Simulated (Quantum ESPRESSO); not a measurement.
## KCoF3: orders under uniaxial strain

Aim: follow moments and order energies of KCoF3 with uniaxial strain.

Method: PBE; plane waves with GBRV 1.5 PBE potentials, no spin-orbit coupling, in Quantum ESPRESSO 7.5.

Report form: the programs' logs are mostly left out.

### Step 1. Set-up

It takes space group Pm-3m (No. 221, cubic). Conventional cell: a = 4.071 Å, b = 4.071 Å, c = 4.071 Å, α = 90.00°, β = 90.00°, γ = 90.00°. Nearest to K lie 12 F at 2.88 Å. Nearest to Co lie 6 F at 2.04 Å. Nearest to F lie 2 Co at 2.04 Å and 4 K at 2.88 Å. Farther neighbours and most contacts between anions are not listed.

The cell comes from the Crystallography Open Database.

### Step 2. Factor along z 0.94, ferro +

Lengths along Cartesian z scale by the factor. Atoms keep their fractional places. Seeded atoms are those given a starting moment.

File pw.in:

```
&CONTROL
  calculation = 'scf'
  prefix = 'pwscf'
  outdir = './tmp'
  pseudo_dir = './pseudo'
  disk_io = 'nowf'
  tprnfor = .true.
  tstress = .true.
/
&SYSTEM
  ibrav = 0
  celldm(1) = 8
  nat = 5
  ntyp = 3
  ecutwfc = 40
  ecutrho = 280
  nbnd = 34
  occupations = 'smearing'
  smearing = 'fd'
  degauss = 0.00999582
  nspin = 2
  starting_magnetization(1) = 0
  starting_magnetization(2) = 0.1765
  starting_magnetization(3) = 0
/
&ELECTRONS
  conv_thr = 1d-08
  electron_maxstep = 150
  mixing_beta = 0.3
/
ATOMIC_SPECIES
K      39.0983 k_pbe_v1.4.uspp.F.UPF
Co     58.9332 co_pbe_v1.2.uspp.F.UPF
F      18.9984 f_pbe_v1.4.uspp.F.UPF
CELL_PARAMETERS alat
   0.9616343816689    0.0000000000000    0.0000000000000
   0.0000000000000    0.9616343816689    0.0000000000000
   0.0000000000000    0.0000000000000    0.9039363187688
ATOMIC_POSITIONS crystal
K       0.0000000000    0.0000000000    0.0000000000
Co      0.5000000000    0.5000000000    0.5000000000
F       0.0000000000    0.5000000000    0.5000000000
F       0.5000000000    0.0000000000    0.5000000000
F       0.5000000000    0.5000000000    0.0000000000
K_POINTS automatic
6 6 6 0 0 0
```

The run is started by

```bash
OMP_NUM_THREADS=1 mpirun -n 2 pw.x -nk 2 -in pw.in > pw.out
```

The job ended after 45 s (2 MPI ranks of Arm Neoverse V1, shared host; peak memory 0.33 GiB; 90 s of CPU time).

Spin moment in the atom's sphere by atom:

```tsv
atom	spin moment in the atom's sphere (μB)
K1	0.00
Co2	2.51
F3	0.08
F4	0.08
F5	0.10
```

Read from the output:

```yaml
smearing_term_ts: 0.1894 eV
pressure: 7.677 GPa
magnetization: 2.98 μB
absolute_magnetization: 3.005 μB
final_state: ferromagnetic
```

### Step 3. Factor along z 0.94, no spin polarisation

pw.in: that of step 2 with these lines changed.

```diff
@@ -16,3 +16,3 @@
   ecutrho = 280
-  nbnd = 34
+  nbnd = 33
   occupations = 'smearing'
@@ -20,6 +20,2 @@
   degauss = 0.00999582
-  nspin = 2
-  starting_magnetization(1) = 0
-  starting_magnetization(2) = 0.1765
-  starting_magnetization(3) = 0
 /
```

Wall time 24 s (2 MPI ranks); peak memory 0.27 GiB.

Read from the output:

```yaml
smearing_term_ts: 0.2097 eV
pressure: 1.319 GPa
final_state: non-magnetic (no spin polarisation)
```

### Step 4. Factor along z 1.06, ferro +

pw.in: that of step 3 with these lines changed.

```diff
@@ -16,3 +16,3 @@
   ecutrho = 280
-  nbnd = 33
+  nbnd = 34
   occupations = 'smearing'
@@ -20,2 +20,6 @@
   degauss = 0.00999582
+  nspin = 2
+  starting_magnetization(1) = 0
+  starting_magnetization(2) = 0.1765
+  starting_magnetization(3) = 0
 /
@@ -33,3 +37,3 @@
    0.0000000000000    0.9616343816689    0.0000000000000
-   0.0000000000000    0.0000000000000    0.9039363187688
+   0.0000000000000    0.0000000000000    1.0193324445691
 ATOMIC_POSITIONS crystal
```

Run time: 59 s. Hardware: 2 MPI ranks; peak memory 0.36 GiB.

Numbers from this step:

- smearing term TS: 0.2075 eV
- pressure: -2.384 GPa
- magnetization: 2.998 μB
- absolute magnetization: 3.02 μB
- final state: ferromagnetic
- largest moment: 2.580 μB

### Step 5. An input with a fault

As a test, an input with a fault in it is run.

pw.in: that of step 4 with these lines changed.

```diff
@@ -11,6 +11,5 @@
   ibrav = 0
-  celldm(1) = 8
   nat = 5
   ntyp = 3
-  ecutwfc = 40
+  ecutwfc = 16
   ecutrho = 280
@@ -27,3 +26,3 @@
   conv_thr = 1d-08
-  electron_maxstep = 150
+  electron_maxstep = 75
   mixing_beta = 0.3
@@ -34,6 +33,6 @@
 F      18.9984 f_pbe_v1.4.uspp.F.UPF
-CELL_PARAMETERS alat
-   0.9616343816689    0.0000000000000    0.0000000000000
-   0.0000000000000    0.9616343816689    0.0000000000000
-   0.0000000000000    0.0000000000000    1.0193324445691
+CELL_PARAMETERS angstrom
+   4.0710000000    0.0000000000    0.0000000000
+   0.0000000000    4.0710000000    0.0000000000
+   0.0000000000    0.0000000000    4.0710000000
 ATOMIC_POSITIONS crystal
```

Wall time 14 s (2 MPI ranks); peak memory 0.27 GiB.

Convergence was reached, yet the input spoils the result.

The fault in the input: a cutoff far too low.

Side by side:

```tsv
quantity	this run	same start on sound input	difference
largest moment (μB)	1.9875	2.58	-0.592
magnetization (μB)	2.462	2.997	-0.535
absolute magnetization (μB)	2.462	3.02	-0.558
```

The two runs differ clearly in the largest moment: 1.99 μB against 2.58 μB.

### Step 6. The series

The runs not shown differ from these in the moved quantity alone.

States, by row:

```tsv
c axis	ferro +	no spin polarisation
0.94	ferromagnetic	non-magnetic
0.97	ferromagnetic	non-magnetic
1	ferromagnetic	non-magnetic
1.03	ferromagnetic	non-magnetic
1.06	ferromagnetic	non-magnetic
```

Largest site moment, ferro + against c axis:

```tsv
c axis (factor)	largest site moment, ferro + (μB)
0.9400	2.51
0.9700	2.55
1.0000	2.58
1.0300	2.58
1.0600	2.58
```

The energy less that of the parallel start, no spin polarisation by c axis:

```tsv
c axis (factor)	energy less that of the parallel start, no spin polarisation (meV a seeded atom)
0.9400	635
0.9700	713
1.0000	785
1.0300	848
1.0600	902
```

The energy over the lowest by c axis; values in meV an atom:

```tsv
c axis (factor)	ferro +	no spin polarisation
0.9400	38.5	166
0.9700	13.2	156
1.0000	1.52	158
1.0300	0	170
1.0600	5.94	186
```

### Step 7. Results

```json
{
  "moment, parallel start": "2.51 to 2.58 μB",
  "states met from these starts": "ferromagnetic"
}
```

The moment of the parallel start goes from 2.51 μB at 0.94 to 2.58 μB at 1.06. The net moment of the cell goes from 2.98 to 3.00 μB. The radius of the spheres follows the nearest distance, so part of the change of the site moments is the spheres'. Only a parallel start was run beside the spinless one, so opposed or spiral orders, which may lie lower, are not probed. Energies are free energies at an electronic temperature of 1580 K, which lowers moments and differences where the moments are itinerant. No Hubbard term acts here. In such compounds local and semilocal functionals without one often delocalise the d electrons, and can shrink or lose moments and miss the size, sign and order of the couplings. The smearing term is large for its width, so states at the Fermi level are partly filled: at this level the cell is a metal or has a gap of a few widths at most.

[Logs and program files are shortened in this print: banners, set-up blocks, solver, clock and traceback lines can be left out without a mark of their own.]

[Logs are printed without paths, hosts, clocks, repeated set-up lines and the standing remarks that a program may print on its own settings, such as how far it seeks lower states.]

[Hosts, paths, dates, database ids (printed as entryN), source tags and the programs' standing remarks are cut or masked in the printed files.]

[Where a cell is said to come from a database of computed structures, the database is the Materials Project.]
